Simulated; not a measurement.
## Starting-point dependence of the GW gap of HgS (Cinnabar)

Aim: G0W0 for HgS (Cinnabar) on several starting functionals, at one mesh, band count and screening cutoff.

Main program and level: unnamed code; G0W0 on several functionals, plane waves, PAW.

In doubt: masses and optical values from hybrid runs of this build are listed as unsure (steps 3, 4), which bears on the screening that GW takes from such a start.

## 1. Set-up

The structure is trigonal, space group P3_221 (No. 154). The conventional cell has a = 4.145 Å, b = 4.145 Å, c = 9.496 Å, α = 90.00°, β = 90.00°, γ = 120.00°. Hg has 2 S at 2.37 Å nearest. Nearest to S lie 2 Hg at 2.37 Å. Farther neighbours and most contacts between anions are not listed.

The cell and positions come from the Crystallography Open Database and are kept as given unless a step says otherwise. Spin-orbit coupling is left out unless a step names it. The default PAW set here is soft_2. Its files were made with PBE.

## 2. G0W0 on PBE

G0W0 replaces the xc potential by the self-energy, built once from these orbitals. Only a window of levels is corrected, while the sums run over the empty bands that the input names.

This step: G0W0 on PBE, plane waves, PAW.

Contents of input.yaml:

```yaml
crystal:
  lattice:
    - [4.145, 0.0, 0.0]
    - [-2.0725, 3.5896752987, 0.0]
    - [0.0, 0.0, 9.496]
  atoms:
    - { symbol: Hg, position: [0.7198, 0.0, 0.6666666667] }
    - { symbol: Hg, position: [0.0, 0.7198, 0.3333333333] }
    - { symbol: Hg, position: [0.2802, 0.2802, 0.0] }
    - { symbol: S, position: [0.4889, 0.0, 0.1666666667] }
    - { symbol: S, position: [0.0, 0.4889, 0.8333333333] }
    - { symbol: S, position: [0.5111, 0.5111, 0.5] }
kpoints:
  mp_grid: { grid: [6, 6, 2] }
hamiltonian:
  xc: pbe
scf:
  occupations: { method: fixed }
gw:
  n_empty_bands: 421
  ecut_chi: 120
  qp_bands: [v2, c2]
  qp_kpoints: band_edges
  screening: { model: contour_deformation }
```

Launch:

```console
dft run input.yaml --threads 3 --pin off --max-ram 92160MiB --backend cuda --events-out ev --progress --plain --runs-dir out --devices 1 --max-vram 13GiB  # rebuilt from the run's record
```

Numbers of over 12 decimals in the logs are rounded to 6 here.

The program printed:

```text
GPUs: using 1 of 1 available (devices: 1).
Engine: dft, x86_64-unknown-linux-gnu
Pseudopotentials: kind: paw
Pseudopotential: Hg, paw, valence charge 20, recommended cutoff 420 eV (normal), Hg.paw
Pseudopotential: S, paw, valence charge 6, recommended cutoff 420 eV (normal), S.paw
Functional definition: PBE
  parameter kappa = 0.804
  parameter beta = 0.066725
  exchange = pbe_x(kappa = kappa, mu = beta*pi^2/3)
  correlation = pbe_c(beta = beta)
device memory: the entry about to start is reckoned to put 2.1 GiB on a device that reports 58.8 GiB free (of which the cap on the GPU budget leaves the run 13.0 GiB)
GPU FFT provider: cuFFT
GPU libraries: cuBLAS 13.8.2, cuFFT 12.4.0, cuSOLVER 12.3.4
Crystal: 6 atoms, lattice volume = 141.293 Å³
Basis set: ecut = 420 eV, 2683 PW (Γ)
Bands: 47, of which v1, the nominal top of the filled ones, is band 39 counted from 1 (38 counted from 0)
Symmetry: 6 space group operations
Space group: P3221 (ITA 154), of the structure as read, at distance tolerance 5.2e-5 Å
k-points: 14 of 72 (time reversal used)
Non-local potential: Hg, projectors of the file, l = 0: 3, l = 1: 2, l = 2: 2, l = 3: 1
Non-local potential: S, projectors of the file, l = 0: 2, l = 1: 2, l = 2: 2
PAW form: soft (Blöchl's): semilocal exchange-correlation on the pseudo side does not see the compensation charge
PAW one-centre angular grid: Hg, 590 points (default); XC on 64 Gauss nodes
PAW one-centre angular grid: S, 110 points (default); XC on 64 Gauss nodes
Initial density: superposition of atomic densities (neutral atoms: chi_scale 0, normalization atom), corrected by the library's trained network
Initial wavefunctions: pseudopotential atomic-orbital guess
GPU buffer pool allocated for 57600 grid points (all kernels)
GPU transforms: local potential and band sums: pruned to the plane-wave sphere, on 27×27×64
Functional: x = pbe(κ = 0.804, μ = 0.219515), c = pbe(β = 0.066725)
SCF iter   1: F=—  HF=-44147.267623 eV  |F-HF|=—  |Δ(HF+E_count)|=         —  Δρ=1.48e-3  dr2=2.17e-3  ethr=1.77e-3  ⟨swp⟩=5.2  Hψ=2259  notcnv=0  defer=80
preconditioner: auto → Resta (q_TF=auto, 2.471 Å⁻¹)  ε∞=5.9  [insulator: Δε(μ)=1.446 eV  Ē_g=10.319 eV  n_scr=36 (ndim 8)  ℏωp=23.0 eV  f_vac=0.026  ε∞_Penn≈5.9]
SCF iter   2: F=—  HF=-44147.268455 eV  |F-HF|=—  |Δ(HF+E_count)|=   8.32e-4  Δρ=7.46e-4  dr2=4.47e-4  ethr=2.78e-6  ⟨swp⟩=2.2  Hψ=1226  notcnv=0  defer=81
SCF iter   3: F=—  HF=-44147.268752 eV  |F-HF|=—  |Δ(HF+E_count)|=   2.97e-4  Δρ=1.62e-4  dr2=3.12e-5  ethr=5.73e-7  ⟨swp⟩=2.0  Hψ=1016  notcnv=0  defer=81
SCF iter   4: F=—  HF=-44147.268769 eV  |F-HF|=—  |Δ(HF+E_count)|=   1.69e-5  Δρ=3.64e-5  dr2=2.02e-6  ethr=4.00e-8  ⟨swp⟩=2.0  Hψ=993  notcnv=0  defer=63
SCF iter   5: F=—  HF=-44147.268770 eV  |F-HF|=—  |Δ(HF+E_count)|=   1.19e-6  Δρ=1.13e-5  dr2=2.10e-7  ethr=2.58e-9  ⟨swp⟩=2.4  Hψ=973  notcnv=0  defer=65
SCF iter   6: F=-44147.268770 eV  HF=-44147.268770 eV  |F-HF|=1.22e-8  |Δ(HF+E_count)|=   1.15e-7  Δρ=3.28e-6  dr2=1.77e-8  ethr=1.28e-10  ⟨swp⟩=9.6  Hψ=2406  notcnv=0
SCF 1 converged in 6 iterations: F = -44147.268770 eV  dr2 = 1.77e-8
  greatest PAW one-centre occupation: 1.000 electrons in one spin orbital (limit 2), on the Hg atom at site 2 (counted from 0), in its partial waves of l = 0
device memory: the entry about to start is reckoned to put 2.6 GiB on a device that reports 58.7 GiB free (of which the cap on the GPU budget leaves the run 13.0 GiB)
NSCF: frozen V_eff on 14 k-points
the band table was solved once the SCF had ended and its energy, with any forces and stress, was formed, with the checks that follow a solve (2490 applications of the Hamiltonian). They found nothing against the state; the energy, forces and stress were not computed again (output.eigenvalues in the input reference)
device memory: the entry about to start is reckoned to put 6.5 GiB on a device that reports 53.9 GiB free (of which the cap on the GPU budget leaves the run 13.0 GiB)
NSCF: frozen V_eff on 14 k-points
G₀W₀ screening: q 1/14
[... further progress lines ...]
SCF converged after 6 iterations
Free energy (F): -44147.268770 eV
Harris-Foulkes:  -44147.268770 eV  (|F-HF|=1.22e-8)
Internal energy: -44147.268770 eV  (E = F + TS)
E sigma→0 (E₀):  -44147.268770 eV
Fermi energy:    8.896247 eV
--- Per-component energies (eV) ---
  E_band       = -1423.330214
  E_kinetic    = 2130.991884
  E_local      = -9767.180725  (includes V_loc(G=0)·N_el)
  E_nonlocal   = 303.546440
  E_hartree    = 4147.630843
  E_xc         = -952.221126
  E_vxc        = -1048.668345  (∫ρ·V_xc dr)
  E_paw        = -31633.418946  (= ΣΔE_a)
  E_vpaw       = -1337.276386  (= ΣTr[D̂ρ^β])
  E_aug_tail   = 0.002792  (compensation charges beyond the density's cutoff)
  E_ewald      = -8376.619933
  E_smearing   = -0.000000  (= −TS)
  E_closure    = 0.000000  (closes the sum)
  Σ components = -44147.268770   (vs F -44147.268770, Δ=0.00e0)
--- Band table (eV; the first three rows and the last of 14) ---
  k-point 0: bands = [... 35 lower, 7.5245, 8.5769, 8.8962, 8.8962, 10.3439, 12.2862, 12.2862, 13.8297, ... 4 higher]
  k-point 1: bands = [... 35 lower, 7.6170, 8.8240, 8.8924, 8.8924, 11.2644, 11.2644, 11.9394, 13.7470, ... 4 higher]
  k-point 2: bands = [... 35 lower, 7.8145, 8.1465, 8.5328, 8.7850, 10.8532, 12.4508, 12.7858, 13.1972, ... 4 higher]
  k-point 13: bands = [... 35 lower, 6.8923, 6.9642, 6.9642, 8.3446, 11.6700, 12.3247, 12.3247, 13.8640, ... 4 higher]
--- G₀W₀: contour deformation, 7 samples at zero and on the imaginary axis and 1 off it, 72 q-points, 421 empty bands' worth ---
  eigenvalues of the whole cell's RPA ε∞ on this k-mesh (on a slab, of 1 + 4πα/V) = 7.3013, 7.3013, 9.5473; static W/v taken at q = 0 is 0.122234
  gw.qp_kpoints: band_edges: 13 of 14 stored k-points solved, in 1 pass; an edge of the gap read off the rows below is read off those points alone
    valence top: of the k-points left out ik 13 came nearest to being solved in a further pass, in band 39 (counted from 1, as in the quasiparticle table): it holds the edge there only if its correction is more favourable than any solved in that band by at least 0.552 eV; those differ by 0.051 eV
    conduction bottom: of the k-points left out ik 13 came nearest to being solved in a further pass, in band 40 (counted from 1, as in the quasiparticle table): it holds the edge there only if its correction is more favourable than any solved in that band by at least 1.300 eV; those differ by 0.139 eV
    ik  band        ε_KS         Σx   Σc(E_QP)       V_xc       Z   E_QP_lin       E_QP  E_QP is
     0    38      8.8962   -20.6559     2.2851   -17.8501  0.7459     8.3709     8.3756  root
     0    39      8.8962   -20.6559     2.2851   -17.8501  0.7459     8.3709     8.3756  root
     0    40     10.3439   -15.3534    -2.7702   -18.3800  0.7750    10.6008    10.6002  root
     0    41     12.2862    -9.8380    -3.8236   -13.8613  0.7828    12.4864    12.4858  root
     1    38      8.8924   -20.9159     2.2930   -18.0933  0.7469     8.3580     8.3628  root
     1    39      8.8924   -20.9159     2.2930   -18.0933  0.7469     8.3580     8.3628  root
     1    40     11.2644   -13.4965    -3.5236   -17.3633  0.7713    11.6092    11.6076  root
     1    41     11.2644   -13.4965    -3.5236   -17.3633  0.7713    11.6092    11.6076  root
     2    38      8.5328   -20.2767     2.4196   -17.3102  0.7418     7.9800     7.9859  root
     2    39      8.7850   -20.2840     2.2464   -17.5081  0.7461     8.2505     8.2554  root
     2    40     10.8532   -13.3498    -3.3542   -17.0000  0.7748    11.1502    11.1492  root
     2    41     12.4508   -11.6679    -4.1940   -16.2952  0.7590    12.8877    12.8841  root
     3    38      8.4414   -19.7761     2.4783   -16.7474  0.7374     7.8847     7.8910  root
     3    39      8.8215   -20.8684     2.2522   -18.0864  0.7489     8.2870     8.2918  root
     3    40     11.5596   -13.0112    -3.7322   -17.1123  0.7691    11.9305    11.9285  root
     3    41     11.6764   -12.8866    -3.7374   -16.9810  0.7669    12.0352    12.0333  root
     4    38      8.2773   -20.5522     2.4650   -17.5241  0.7422     7.7077     7.7142  root
     4    39      8.4926   -19.8679     2.2995   -17.0131  0.7442     7.9314     7.9374  root
     4    40     11.2462   -11.6868    -3.5874   -15.5983  0.7767    11.5716    11.5702  root
     4    41     11.9609   -11.3844    -3.9313   -15.6495  0.7699    12.2966    12.2947  root
     5    38      8.1213   -19.3666     2.4906   -16.3144  0.7355     7.5524     7.5597  root
     5    39      8.4506   -20.3695     2.3282   -17.4822  0.7459     7.8854     7.8915  root
     5    40     11.1861   -12.0867    -3.6008   -16.0162  0.7780    11.5162    11.5148  root
     5    41     11.7053   -10.9662    -3.8015   -15.0969  0.7743    12.0361    12.0345  root
[...]
11    38      7.8508   -19.8449     2.4854   -16.7789  0.7385     7.2623     7.2702  root
    11    39      8.4112   -20.0713     2.2540   -17.2602  0.7474     7.8482     7.8541  root
    11    40     11.3641   -11.1542    -3.7036   -15.1715  0.7786    11.6791    11.6778  root
    11    41     11.7580   -11.4664    -3.7842   -15.6076  0.7703    12.1170    12.1150  root
    12    38      8.1071   -20.1181     2.3241   -17.2394  0.7446     7.5464     7.5526  root
    12    39      8.1071   -20.1181     2.3241   -17.2394  0.7446     7.5464     7.5526  root
    12    40     11.3863   -10.5170    -3.8129   -14.6247  0.7860    11.6822    11.6811  root
    12    41     11.7091   -10.4553    -3.8843   -14.6674  0.7765    12.0385    12.0369  root
```

Elapsed: 41 s, on 1 × NVIDIA H100 80GB HBM3 (shared by 6 runs) with 3 threads of AMD EPYC 7R13 (Zen 3), shared host; peak memory 1.8 GiB.

Numbers from this step:

| Quantity | Value |
| --- | --- |
| bands summed | 460 |
| RPA ε∞ on this mesh (eigenvalues) | 7.301, 7.301, 9.547 |
| plane waves in the screening matrix | 425 |
| q-points in the mesh | 72 |
| G0W0 gap on the mesh | 2.225 eV |
| k of the valence top | 0, 0, 0 |
| k of the conduction bottom | 0, 0, 0 |
| starting gap on the mesh | 1.448 eV |
| Z at the valence top | 0.7459 |
| Z at the conduction bottom | 0.7750 |
| least direct G0W0 gap on the computed points | 2.225 eV |

The gap on the mesh goes from 1.45 eV to 2.22 eV, a correction of +0.78 eV. Between the two edge states, bare exchange in place of the xc potential would open the gap by 5.83 eV, and correlation takes back 5.06 eV.

## 3. G0W0 on HSE06

One-shot GW remembers its start. Another functional's orbitals and levels show by how much.

This step: G0W0 on HSE06, plane waves, PAW.

Edit input.yaml of step 2 so:

```diff
@@ -15,3 +15,3 @@
 hamiltonian:
-  xc: pbe
+  xc: hse06
 scf:
```

The program printed:

```text
GPUs: using 1 of 1 available (devices: 1).
[...]
davidson cushion auto → on  (no smearing: the cushion is to keep the highest requested band from converging to the state above it; pin scf.eigensolver.cushion to override)
[...]
GPU FFT provider: cuFFT
GPU libraries: cuBLAS 13.8.2, cuFFT 12.4.0, cuSOLVER 12.3.4
Crystal: 6 atoms, lattice volume = 141.293 Å³
Basis set: ecut = 420 eV, 2683 PW (Γ)
Bands: 47, of which v1, the nominal top of the filled ones, is band 39 counted from 1 (38 counted from 0)
[... 1 set-up line as in the run before ...]
[...]
k-points: 14 of 72 (time reversal used)
[...]
GPU buffer pool allocated for 57600 grid points (all kernels)
[...]
SCF iter   1: F=—  HF=-44147.266919 eV  |F-HF|=—  |Δ(HF+E_count)|=         —  Δρ=2.39e-3  dr2=5.50e-3  ethr=1.77e-3  ⟨swp⟩=8.8  Hψ=2996  notcnv=0
[...]
SCF iter   3: F=-44147.266842 eV  HF=-44147.266721 eV  |F-HF|=1.21e-4  |Δ(HF+E_count)|=   5.37e-5  Δρ=4.46e-4  dr2=9.98e-5  ethr=1.16e-6  ⟨swp⟩=3.0  Hψ=1842  notcnv=0
SCF 1 stopped early in 3 iterations: F = -44147.266842 eV  dr2 = 9.98e-5
[...]
GPU FFT provider: cuFFT
GPU libraries: cuBLAS 13.8.2, cuFFT 12.4.0, cuSOLVER 12.3.4
[...]
GPU buffer pool allocated for 57600 grid points (all kernels)
[...]
Free energy (F): -44158.940278 eV
Frozen-core exchange: fock
[...]
Internal energy: -44158.940278 eV  (E = F + TS)
E sigma→0 (E₀):  -44158.940278 eV
Fermi energy:    8.254464 eV
[...]
--- Band table (eV; the first three rows and the last of 14) ---
  k-point 0: bands = [... 35 lower, 7.0770, 7.8744, 8.2545, 8.2545, 10.5599, 12.6222, 12.6222]
  k-point 1: bands = [... 35 lower, 6.9584, 8.1907, 8.2468, 8.2468, 11.6284, 11.6284, 12.1892]
  k-point 2: bands = [... 35 lower, 7.1725, 7.4406, 7.8550, 8.1506, 11.1828, 12.9636, 13.2084]
  k-point 13: bands = [... 35 lower, 6.1462, 6.1632, 6.1632, 7.7272, 12.0437, 12.8253, 12.8253]
  guard bands above this table: 5 of the run's 47 bands. The solve was not asked for them (output.publish_guard_bands: true or output.eigenvalues: true publishes all)
[...]
0    38      8.2545   -20.5575     2.0867   -18.3535  0.7782     8.1370     8.1372  root
     0    39      8.2545   -20.5575     2.0867   -18.3535  0.7782     8.1370     8.1372  root
     0    40     10.5599   -14.2679    -3.0066   -17.5221  0.8067    10.8080    10.8075  root
     0    41     12.6222    -9.0066    -3.6951   -12.7650  0.8137    12.6856    12.6855  root
     1    38      8.2468   -20.8070     2.0766   -18.6115  0.7794     8.1277     8.1279  root
     1    39      8.2468   -20.8070     2.0766   -18.6115  0.7794     8.1277     8.1279  root
     1    40     11.6284   -12.8394    -3.5115   -16.5764  0.8021    11.8543    11.8538  root
     1    41     11.6284   -12.8394    -3.5115   -16.5764  0.8021    11.8543    11.8538  root
[...]
12    38      7.4368   -20.0445     2.1160   -17.7920  0.7775     7.3001     7.3004  root
    12    39      7.4368   -20.0445     2.1160   -17.7920  0.7775     7.3001     7.3004  root
    12    40     11.7841    -9.9237    -3.7486   -13.8261  0.8141    11.9381    11.9378  root
    12    41     12.1202    -9.8879    -3.7865   -13.8483  0.8070    12.2944    12.2940  root
```

Run time: 80 s. Hardware: 1 × NVIDIA H100 80GB HBM3 (shared by 6 runs) with 3 threads; peak memory 2.3 GiB.

Numbers from this step:

```yaml
bands_summed: 460
rpa_eps_infinity_on_this_mesh_eigenvalues: 5.618, 5.618, 6.909
plane_waves_in_the_screening_matrix: 425
q_points_in_the_mesh: 72
g0w0_gap_on_the_mesh: 2.670 eV
k_of_the_valence_top: 0, 0, 0
k_of_the_conduction_bottom: 0, 0, 0
starting_gap_on_the_mesh: 2.305 eV
z_at_the_valence_top: 0.7782
z_at_the_conduction_bottom: 0.8067
least_direct_g0w0_gap_on_the_computed_points: 2.670 eV
```

Against the run with 6×6×2 mesh, 421 empty bands, screening to 120 eV on PBE, the gap moves by +0.45 eV, while the start moved by +0.86 eV.

## 4. G0W0 on PBE0

This step: G0W0 on PBE0, plane waves, PAW.

Edit input.yaml of step 3 so:

```diff
@@ -15,3 +15,3 @@
 hamiltonian:
-  xc: hse06
+  xc: pbe0
 scf:
```

The program printed:

```text
GPUs: using 1 of 1 available (devices: 1).
[...]
GPU FFT provider: cuFFT
GPU libraries: cuBLAS 13.8.2, cuFFT 12.4.0, cuSOLVER 12.3.4
Crystal: 6 atoms, lattice volume = 141.293 Å³
Basis set: ecut = 420 eV, 2683 PW (Γ)
Bands: 47, of which v1, the nominal top of the filled ones, is band 39 counted from 1 (38 counted from 0)
[... 1 set-up line as in the run before ...]
[...]
k-points: 14 of 72 (time reversal used)
[...]
1    40     11.9629   -12.8033    -3.4359   -16.2222  0.8152    11.9460    11.9460  root
     1    41     11.9629   -12.8033    -3.4359   -16.2222  0.8152    11.9460    11.9460  root
[...]
12    38      7.0738   -20.0672     2.0153   -18.1693  0.7928     7.1910     7.1912  root
    12    39      7.0738   -20.0672     2.0153   -18.1693  0.7928     7.1910     7.1912  root
    12    40     12.1216    -9.8695    -3.6658   -13.4433  0.8265    12.0297    12.0296  root
    12    41     12.4701    -9.8339    -3.6962   -13.4518  0.8201    12.3919    12.3918  root
[key lines of the parts left out:]
Free energy (F): -44150.790226 eV
Fermi energy:    7.891524 eV
```

Wall time 79 s (1 × NVIDIA H100 80GB HBM3 (shared by 6 runs) with 3 threads); peak memory 2.3 GiB; 1.8 min of CPU time.

Numbers from this step:

```yaml
bands_summed: 460
rpa_eps_infinity_on_this_mesh_eigenvalues: 5.104, 5.104, 6.153
plane_waves_in_the_screening_matrix: 425
g0w0_gap_on_the_mesh: 2.846 eV
k_of_the_valence_top: 0, 0, 0
k_of_the_conduction_bottom: 0, 0, 0
starting_gap_on_the_mesh: 2.970 eV
least_direct_g0w0_gap_on_the_computed_points: 2.846 eV
```

Against the run with 6×6×2 mesh, 421 empty bands, screening to 120 eV on HSE06, the gap moves by +0.18 eV, while the start moved by +0.66 eV.

## 5. Side by side

All on the 6×6×2 mesh with 421 empty bands and screening to 120 eV. Times are wall times on 1 × NVIDIA H100 80GB HBM3 (shared by 6 runs) with 3 threads of AMD EPYC 7R13 (Zen 3), shared host, good to a factor of about two.

| start | starting gap (eV) | shift (eV) | G0W0 gap (eV) | RPA ε∞ (harmonic mean) | Z (valence, conduction) | time |
| --- | --- | --- | --- | --- | --- | --- |
| PBE | 1.45 | +0.78 | 2.22 | 7.92 | 0.75, 0.78 | 41 s |
| HSE06 | 2.31 | +0.36 | 2.67 | 5.99 | 0.78, 0.81 | 80 s |
| PBE0 | 2.97 | −0.12 | 2.85 | 5.41 | 0.79, 0.82 | 79 s |

The parts of the quasiparticle energy at the two band edges (eV; QP = start + Σx + Σc − Vxc):

| run | edge | start | Σx | Σc | Vxc | Z | QP |
| --- | --- | --- | --- | --- | --- | --- | --- |
| PBE | valence top | 8.90 | -20.66 | 2.29 | -17.85 | 0.75 | 8.38 |
| PBE | conduction bottom | 10.34 | -15.35 | -2.77 | -18.38 | 0.78 | 10.60 |
| HSE06 | valence top | 8.25 | -20.56 | 2.09 | -18.35 | 0.78 | 8.14 |
| HSE06 | conduction bottom | 10.56 | -14.27 | -3.01 | -17.52 | 0.81 | 10.81 |
| PBE0 | valence top | 7.89 | -20.57 | 1.99 | -18.73 | 0.79 | 8.04 |
| PBE0 | conduction bottom | 10.86 | -14.17 | -2.98 | -17.17 | 0.82 | 10.88 |

For a hybrid start, Vxc holds its share of exact exchange.

## 6. What came out

```json
{
  "G0W0@PBE": "2.22 eV (start 1.45 eV)",
  "G0W0@HSE06": "2.67 eV (start 2.31 eV)",
  "G0W0@PBE0": "2.85 eV (start 2.97 eV)",
  "known limits": "not at the basis limit; no spin-orbit coupling"
}
```

**Reading.** The starting gaps span 1.52 eV and the G0W0 gaps 0.62 eV. Between PBE and PBE0, 0.62 eV of the 1.52 eV survives, 41 %. PBE0 screens less than PBE (ε∞ 5.41 against 7.92). Of the 0.62 eV by which its G0W0 gap is higher, the correlation part gives +0.09 eV, and exchange with the one-particle terms, which follow the orbitals, +0.54 eV. On PBE0 the correction is negative: that start lies above its own G0W0 value. The smallest correction, −0.12 eV, is on PBE0, the start nearest to reproducing itself. Bands and cutoff are finite, so the gap is not at the basis limit. The miss can reach some tenths of an eV and take either sign; the mesh is an error of its own. The program warns that the mesh is coarse for exact exchange, which bears on the hybrid start's gap. The many-body steps are scalar-relativistic: spin-orbit coupling is not in them.

[Paths, hosts, dates, memory and timing lines, banners, echoed tables and standing remarks are left out of the program output.]

[Logs are printed without paths, hosts, clocks, repeated set-up lines and the standing remarks that a program may print on its own settings, such as how far it seeks lower states.]

[Runs of the session that timed out or met a known fault of the program may be left out.]

[Cells called generated may have been cut or substituted from an entry of the Crystallography Open Database or the Materials Project.]

[Hosts, paths, dates, database ids (printed as entryN), source tags and the programs' standing remarks are cut or masked in the printed files.]
